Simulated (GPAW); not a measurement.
# Se K-edge XANES of MgSe (Fm-3m), part 2 of 2

Aim: the near-edge shape at the Se K edge of MgSe (Fm-3m), and what the core hole does to it.

GPAW 26.7.0; X-ray absorption from dipole matrix elements to empty bands, plane-wave PAW PBE.

So far. Step 2 (Ground state of the crystal): The mesh shows a gap of 1.82 eV, so the hole is first treated in a charged cell, without the excited electron. Step 3 (Spectrum without a core hole, Se atom 1): Main maxima below 30 eV (height): 7.2 eV (1.80), 17.2 eV (1.37), 22.8 eV (0.81) and 29.8 eV (0.94). A K edge sees empty p states on the absorber.

The database entry behind the starting cell differs from later determinations by our own check (0.1 to 0.3 % short, probably kX units), so it need not match the best structure at ambient conditions.

## 5. Spectrum with FCH, Se atom 1

The holes are 6.7 Å apart. In GPAW the data set carries the hole's charge, so charge=0 means a charged cell and charge=-1 a neutral one. The excited electron is left out and a uniform background balances the charge. After the field has converged, empty bands are computed with the density fixed and the dipole matrix elements are summed.

xas.py

```python
import numpy as np
from ase import Atoms
from ase.parallel import parprint, paropen
from gpaw import GPAW, PW, FermiDirac, Mixer, MixerDif, setup_paths
from gpaw.test import gen
setup_paths.insert(0, '.')
gen('Se', name='fch1s', xcname='PBE', corehole=(1, 0, 1), write_xml=True)
from gpaw.mpi import world
world.barrier()

atoms = Atoms('Se6Mg6',
    cell=[[2.7255, 2.7255, -5.451],
     [2.7255, 5.451, 2.7255],
     [5.451, -2.7255, -2.7255]],
    scaled_positions=[[0.75, 0.75, 0.25],
     [0.91666667, 0.25, 0.41666667],
     [0.08333333, 0.75, 0.58333333],
     [0.25, 0.25, 0.75],
     [0.41666667, 0.75, 0.91666667],
     [0.58333333, 0.25, 0.08333333],
     [0, 0, 0],
     [0.16666667, 0.5, 0.16666667],
     [0.33333333, 0, 0.33333333],
     [0.5, 0.5, 0.5],
     [0.66666667, 0, 0.66666667],
     [0.83333333, 0.5, 0.83333333]],
    pbc=True)
atoms.calc = calc = GPAW(legacy_gpaw=True, mode=PW(430), xc='PBE', setups={0: 'fch1s'},
    kpts={'size': (3, 3, 3), 'gamma': True}, occupations=FermiDirac(0.02),
    charge=0, mixer=Mixer(0.1, 5, 50), maxiter=150,
    convergence={'density': 0.0001}, txt='scf.txt')
energy = atoms.get_potential_energy() + calc.get_reference_energy()
ef = calc.get_fermi_level()
out = dict(energy=energy, fermi=ef, forces=atoms.get_forces().tolist())
parprint(f'all-electron energy {energy:.4f} eV, Fermi level {ef:.4f} eV')
ev = np.array([[calc.get_eigenvalues(k, s) for k in range(len(calc.get_ibz_k_points()))] for s in range(calc.get_number_of_spins())])
out['homo'], out['lumo'], out['counts'] = ev[ev < ef].max(), ev[ev > ef].min(), sorted(set((ev < ef).sum((0, 2)).tolist()))
out['filled'] = (ev[:, 0] < ef).sum(1).tolist()

from ase.units import Ha
from gpaw.xas import dipole_matrix_elements
nb = int(calc.get_number_of_electrons() / 2) + 147
top, nb = nb, nb + 8 + nb // 12
nscf = calc.fixed_density(kpts={'size': (4, 3, 4), 'gamma': True}, nbands=nb,
    convergence={'bands': top, 'eigenstates': 1e-5}, maxiter=60, txt='nscf.txt')
cell = atoms.cell.array
ops = [cell.T @ U.T @ np.linalg.inv(cell.T) for U in nscf.wfs.kd.symmetry.op_scc]
filled = [48]  # bands filled in the ground state, by spin
E = np.arange(-6, 34, 0.1)
fwhm = np.interp(E, [4, 25], [2.33, 3.5])
Y, X, zero, highest = 0, 0, 1e9, 1e9
for spin in range(nscf.get_number_of_spins()):
    wfs = nscf.wfs
    A = dipole_matrix_elements(wfs.setups[0])
    eps = np.zeros((wfs.kd.nibzkpts, nb))
    d = np.zeros((3, A.shape[1], wfs.kd.nibzkpts, nb), complex)
    for kpt in wfs.kpt_u:
        if kpt.s == spin and 0 in kpt.P_ani:
            eps[kpt.k] = kpt.eps_n * Ha
            d[:, :, kpt.k] = (kpt.weight * wfs.nspins / 2) ** 0.5 * np.inner(A, kpt.P_ani[0])
    world.sum(eps)
    world.sum(d)
    T = np.einsum('amkn,bmkn->abkn', d, d.conj()).real
    T = sum(np.einsum('ai,ijkn,bj->abkn', R, T, R) for R in ops) / len(ops)
    empty = np.ones_like(eps, bool) & (np.arange(nb) >= filled[spin])
    zero, highest = min(zero, eps[empty].min()), min(highest, eps[:, top - 1].min())
    lines = [(eps, T, empty)] if spin == 0 else lines + [(eps, T, empty)]
for eps, T, empty in lines:
    f = np.einsum('aakn->akn', T).reshape(3, -1)
    x = eps.ravel() - zero
    w = np.interp(x, E, fwhm) / 2.35482
    g = np.exp(-0.5 * ((E[:, None] - x) / w) ** 2) / (w * (2 * np.pi) ** 0.5)
    Y = Y + (f * empty.ravel()) @ g.T
    X = X + (f * ~empty.ravel()) @ g.T
out.update(E=E.round(2).tolist(), xas=Y.tolist(), xes=X.tolist(), zero=zero, valid=highest - zero, nk=len(eps), nb=nb)
for i in range(0, len(E), 10):
    parprint(f'{E[i]:7.2f}', *(f'{v:10.3e}' for v in Y[:, i]))
import json
with paropen('out.json', 'w') as f:
    json.dump(out, f)
```

Started as:

```
OMP_NUM_THREADS=1 mpirun -n 4 gpaw python xas.py
```

Numbers of over 12 decimals in the logs are rounded to 6 here.

Log:

```text
Input parameters:
  convergence: {density: 0.0001}
  kpts: {gamma: True,
         size: (3, 3, 3)}
  maxiter: 150
  mixer: {backend: pulay,
          beta: 0.1,
          method: separate,
          nmaxold: 5,
          weight: 50}
  mode: {ecut: 430.0,
         name: pw}
  occupations: {fixmagmom: False,
                name: fermi-dirac,
                width: 0.02}
  setups: {0: fch1s}
  xc: PBE

Initialize ...

[... PAW data sets ...]

Reference energy: -416615.755205  # eV

Spin-paired calculation

[... convergence settings ...]
Symmetries present (total): 2
  [... symmetry matrices ...]

27 k-points: 3 x 3 x 3 Monkhorst-Pack grid
10 k-points in the irreducible part of the Brillouin zone
       k-points in crystal coordinates                weights
   0:     0.00000000    0.00000000    0.00000000          1/27
   1:     0.00000000    0.33333333    0.00000000          2/27
   2:     0.33333333   -0.33333333   -0.33333333          2/27
   3:     0.33333333   -0.33333333    0.00000000          4/27
   4:     0.33333333    0.00000000   -0.33333333          2/27
   5:     0.33333333    0.00000000    0.00000000          4/27
   6:     0.33333333    0.00000000    0.33333333          2/27
   7:     0.33333333    0.33333333   -0.33333333          2/27
   8:     0.33333333    0.33333333    0.00000000          4/27
   9:     0.33333333    0.33333333    0.33333333          4/27

Wave functions: Plane wave expansion
  Cutoff energy: 430.000 eV
  Number of coefficients (min, max): 4911, 4961
  Pulay-stress correction: 0.000000 eV/Ang^3 (de/decut=0.000000)
  Using FFTW library
  Wavefunction extrapolation:
    Improved wavefunction reuse through dual PAW basis

Occupation numbers: Fermi-Dirac:
  width: 0.0200  # eV

Eigensolver
   Davidson(niter=2)

Densities:
  Coarse grid: 32*32*32 grid
  Fine grid: 64*64*64 grid
  Total Charge: 1.000000

Density mixing:
  Method: separate
  Backend: pulay
  Linear mixing parameter: 0.1
  old densities: 5
  Width of damping distribution: 1.1
  Damping of long wavelength oscillations: 50

[... Hamiltonian set-up ...]
Number of atoms: 12
Number of atomic orbitals: 72
Number of bands in calculation: 62
Number of valence electrons: 96
Bands to converge: occupied

... initialized

Initializing position-dependent things.

Density initialized from atomic densities
Creating initial wave functions:
  62 bands from LCAO basis set

                Mg    Se
       Mg               Se

                Se    Mg     Se

              Mg     Se
                      Se     Mg

                     Mg

Atomic positions and initial magnetic moments

Positions:
   0 Se     5.451000    5.451000   -2.725500    ( 0.0000,  0.0000,  0.0000)
   1 Se     5.451000    2.725500   -5.451000    ( 0.0000,  0.0000,  0.0000)
   2 Se     5.451000    2.725500    0.000000    ( 0.0000,  0.0000,  0.0000)
   3 Se     5.451000   -0.000000   -2.725500    ( 0.0000,  0.0000,  0.0000)
   4 Se     8.176500    2.725500   -2.725500    ( 0.0000,  0.0000,  0.0000)
   5 Se     2.725500    2.725500   -2.725500    ( 0.0000,  0.0000,  0.0000)
   6 Mg     0.000000    0.000000    0.000000    ( 0.0000,  0.0000,  0.0000)
   7 Mg     2.725500    2.725500   -0.000000    ( 0.0000,  0.0000,  0.0000)
   8 Mg     2.725500   -0.000000   -2.725500    ( 0.0000,  0.0000,  0.0000)
   9 Mg     5.451000    2.725500   -2.725500    ( 0.0000,  0.0000,  0.0000)
  10 Mg     5.451000   -0.000000   -5.451000    ( 0.0000,  0.0000,  0.0000)
  11 Mg     8.176500    2.725500   -5.451000    ( 0.0000,  0.0000,  0.0000)

Unit cell:
           periodic     x           y           z      points  spacing
  1. axis:    yes    2.725500    2.725500   -5.451000    32     0.1728
  2. axis:    yes    2.725500    5.451000    2.725500    32     0.1967
  3. axis:    yes    5.451000   -2.725500   -2.725500    32     0.1728

  Lengths:   6.676084   6.676084   6.676084
  Angles:   99.594068  60.000000  80.405932

Effective grid spacing dv^(1/3) = 0.1950

iter:   1   -63.517451
iter:   2   -62.931175   -0.73  -1.21
iter:   3   -61.757934   -0.82  -1.28
iter:   4   -61.765272   -1.47  -1.60
iter:   5   -61.812780   -1.73  -1.70
iter:   6   -61.806707c  -2.24  -2.26
iter:   7   -61.793250c  -3.67  -2.36
iter:   8   -61.791458c  -4.50  -2.72
iter:   9   -61.789938c  -4.46  -2.86
iter:  10   -61.789874c  -5.15  -3.35
iter:  11   -61.789838c  -5.85  -3.48
iter:  12   -61.789851c  -6.30  -3.59
iter:  13   -61.789868c  -6.33  -3.66
iter:  14   -61.789865c  -6.89  -4.08c
iter:  15   -61.789865c  -7.76c -4.33c

Converged after 15 iterations.

Dipole moment: (0.093535, 0.895599, 0.093535) |e|*Ang

Energy contributions relative to reference atoms: (reference = -416615.755205)

Kinetic:        +47.327147
Potential:      -55.083899
External:        +0.000000
XC:             -53.449722
Entropy (-ST):   +0.000000
Local:           -0.583391
SIC:             +0.000000
--------------------------
Free energy:    -61.789865
Extrapolated:   -61.789865

Showing only first 2 kpts
 Kpt  Band  Eigenvalues  Occupancy
  0    46      5.09570    2.00000
  0    47      5.10987    2.00000
  0    48      7.31578    0.00000
  0    49      8.46059    0.00000

  1    46      5.02629    2.00000
  1    47      5.02785    2.00000
  1    48      8.40237    0.00000
[...]
Fermi level: 5.89523

Gap: 2.113 eV
Transition (v -> c):
  (s=0, k=0, n=47, [0.00, 0.00, 0.00]) -> (s=0, k=6, n=48, [0.33, 0.00, 0.33])
Direct/indirect transitions are different
Direct gap: 2.198 eV
Transition at: (s=0, k=6, n=47, [0.33, 0.00, 0.33])

Forces in eV/Ang:
  0 Se    0.00000   -0.00000    0.00000
  1 Se   -0.17179   -0.00000    0.17179
  2 Se   -0.02981    0.00000    0.02981
  3 Se    0.00000    0.00000    0.00000
  4 Se    0.02981    0.00000   -0.02981
  5 Se    0.17179   -0.00000   -0.17179
  6 Mg    0.13079    0.82735    0.13079
  7 Mg   -0.11838   -0.12844   -0.83472
  8 Mg    0.11838    0.12844    0.83472
  9 Mg   -0.13079   -0.82735   -0.13079
 10 Mg    0.83472    0.12844    0.11838
 11 Mg   -0.83472   -0.12844   -0.11838
Scalar-relativistic atomic PBE calculation for Se (Selenium, Z=34)
Core hole in 1s state (1s occupation: 1.0)
600 radial gridpoints.
|------------------------------------------------|
|------------------------------------------------|
[... the atom generator's iteration count ...]

Energy contributions:
-------------------------
Kinetic:    +1995.332652
XC:           -77.338929
Potential:  -3880.415820
-------------------------
Total:      -1962.422097

state      eigenvalue         ekin         rmax
-----------------------------------------------
1s^1.0 :  -474.645999   596.265971        0.029
2s^2.0 :   -62.888667   119.745014        0.161
2p^6.0 :   -56.461753   117.818727        0.128
3s^2.0 :    -8.979962    28.652734        0.489
3p^6.0 :    -6.776424    26.375695        0.482
3d^10.0:    -2.889029    21.572423        0.430
4s^2.0 :    -1.099374     4.413458        1.422
4p^4.0 :    -0.643622     3.138376        1.627
-----------------------------------------------
(units: Bohr and Hartree)

Generating PAW setup
Kinetic energy of the core from tauc = 1996.400626
Cutoffs:
rc(s)=1.600
rc(p)=1.900
rc(d)=1.600
rc(vbar)=1.440
rc(comp)=1.600
rc(nct)=1.900

Kinetic energy of the core states: 1973.952231
Charge: 1.0
Core electrons: 27.0
Valence electrons: 6.0
Pseudo-core charge: 0.683671
Shape function alpha=3.906
Pseudo-electron charge 7.110734
state    eigenvalue         norm
--------------------------------
4s(2) :    -1.099374     1.141074
*s    :    -0.099374
4p(4) :    -0.643622     1.036229
*p    :     0.356378
*d    :     0.000000
--------------------------------

Diagonalizing with gridspacing h=0.050

state   all-electron     PAW
-------------------------------
4s:      -1.099374    -1.100023
4p:      -0.643622    -0.644201
*d:                   -0.133486
*f:                   -0.018142
-------------------------------
all-electron energy -416677.5451 eV, Fermi level 5.8952 eV
[...]
31.00  7.902e-08  8.223e-08  7.902e-08
  32.00  7.606e-08  7.736e-08  7.606e-08
  33.00  7.936e-08  7.738e-08  7.936e-08
```

It took 2.6 min on 4 MPI ranks of Arm Neoverse V1, shared host; peak memory 0.4 GiB.

The Se K spectrum, Se atom 1, full core hole (charged cell) (energy from the lowest empty level; intensity scaled to a mean of 1 over the first 20 eV):

| E (eV) | intensity |
| --- | --- |
| -2.0 | 0.00 |
| -1.5 | 0.00 |
| -1.0 | 0.01 |
| -0.5 | 0.02 |
| 0.0 | 0.06 |
| 0.5 | 0.14 |
| 1.0 | 0.26 |
| 1.5 | 0.43 |
| 2.0 | 0.63 |
| 2.5 | 0.82 |
| 3.0 | 0.97 |
| 3.5 | 1.11 |
| 4.0 | 1.26 |
| 4.5 | 1.42 |
| 5.0 | 1.58 |
| 5.5 | 1.69 |
| 6.0 | 1.74 |
| 6.5 | 1.72 |
| 7.0 | 1.62 |
| 7.5 | 1.48 |
| 8.0 | 1.34 |
| 8.5 | 1.24 |
| 9.0 | 1.16 |
| 9.5 | 1.08 |
| 10.0 | 0.97 |
| 10.5 | 0.85 |
| 11.0 | 0.74 |
| 11.5 | 0.66 |
| 12.0 | 0.62 |
| 12.5 | 0.62 |
| 13.0 | 0.65 |
| 13.5 | 0.71 |
| 14.0 | 0.78 |
| 14.5 | 0.86 |
| 15.0 | 0.95 |
| 15.5 | 1.04 |
| 16.0 | 1.11 |
| 16.5 | 1.14 |
| 17.0 | 1.14 |
| 17.5 | 1.10 |
| 18.0 | 1.04 |
| 18.5 | 0.96 |
| 19.0 | 0.88 |
| 19.5 | 0.81 |
| 20.0 | 0.75 |
| 20.5 | 0.71 |
| 21.0 | 0.69 |
| 21.5 | 0.68 |
| 22.0 | 0.68 |
| 22.5 | 0.69 |
| 23.0 | 0.70 |
| 23.5 | 0.71 |
| 24.0 | 0.71 |
| 24.5 | 0.72 |
| 25.0 | 0.73 |
| 25.5 | 0.75 |
| 26.0 | 0.77 |
| 26.5 | 0.79 |
| 27.0 | 0.81 |
| 27.5 | 0.83 |
| 28.0 | 0.85 |
| 28.5 | 0.87 |
| 29.0 | 0.89 |
| 29.5 | 0.91 |
| 30.0 | 0.92 |

Main maxima below 29 eV (height): 6.2 eV (1.74) and 16.8 eV (1.15). 

## 6. With and without the hole

Both curves are counted from their own zero, so only the shift of weight within the empty states shows.

| E (eV) | no hole | FCH |
| --- | --- | --- |
| -2.0 | 0.00 | 0.00 |
| -1.0 | 0.01 | 0.01 |
| 0.0 | 0.04 | 0.06 |
| 1.0 | 0.17 | 0.26 |
| 2.0 | 0.45 | 0.63 |
| 3.0 | 0.76 | 0.97 |
| 4.0 | 0.97 | 1.26 |
| 5.0 | 1.09 | 1.58 |
| 6.0 | 1.41 | 1.74 |
| 7.0 | 1.78 | 1.62 |
| 8.0 | 1.63 | 1.34 |
| 9.0 | 1.33 | 1.16 |
| 10.0 | 1.22 | 0.97 |
| 11.0 | 1.08 | 0.74 |
| 12.0 | 0.86 | 0.62 |
| 13.0 | 0.71 | 0.65 |
| 14.0 | 0.63 | 0.78 |
| 15.0 | 0.75 | 0.95 |
| 16.0 | 1.11 | 1.11 |
| 17.0 | 1.36 | 1.14 |
| 18.0 | 1.25 | 1.04 |
| 19.0 | 0.92 | 0.88 |
| 20.0 | 0.71 | 0.75 |
| 21.0 | 0.69 | 0.69 |
| 22.0 | 0.78 | 0.68 |
| 23.0 | 0.81 | 0.70 |
| 24.0 | 0.74 | 0.71 |
| 25.0 | 0.63 | 0.73 |
| 26.0 | 0.59 | 0.77 |
| 27.0 | 0.67 | 0.81 |
| 28.0 | 0.81 | 0.85 |
| 29.0 | 0.91 | 0.89 |
| 30.0 | 0.94 | 0.92 |

With each curve scaled to its own mean, the area from −2 to 6 eV with the hole is 5.6 against 4.2, and the centre of weight from −1 to 20 eV moves by -0.6 eV: the hole pulls the absorber's empty states down.

## 7. Outcome

```yaml
absorber_and_edge: Se K, atom 1 of the ground-state input (counted from 1)
surroundings: 6 Mg at 2.73 Å (octahedral, site symmetry m-3m)
highest_intensity_below_24_ev: 6.2 eV above the zero, height 1.74
```

**Reading.** The Se K edge of atom 1, with 6 Mg at 2.73 Å (octahedral, site symmetry m-3m), has its highest intensity of the first 24 eV at 6.2 eV above the zero, 1.7 times the mean level of the first 20 eV (Gaussian full width 2.33 eV up to 4 eV, rising linearly to 3.5 eV at 25 eV). With each curve scaled to its own mean, the area from −2 to 6 eV with the hole is 5.6 against 4.2, and the centre of weight from −1 to 20 eV moves by -0.6 eV: the hole pulls the absorber's empty states down. The script folds with a Gaussian, whereas the core hole's own line is a Lorentzian, so the onset is too steep and the first peak too high. The structure is a published determination, not relaxed.

[Banner, clock and machine lines of the logs are left out without a mark of their own.]

[Logs are printed without paths, hosts, clocks, repeated set-up lines and the standing remarks that a program may print on its own settings, such as how far it seeks lower states.]

[Hosts, paths, dates, database ids (printed as entryN), source tags and the programs' standing remarks are cut or masked in the printed files.]

[Lists of maxima count a maximum above −3 eV only where it reaches 4 % of the highest in the window and stands out from its surroundings by 2 % of it (1.5 % where it reaches 55 %); shoulders and weaker maxima are passed over, and of the rest the first, up to two pre-edge ones and the few strongest are named.]
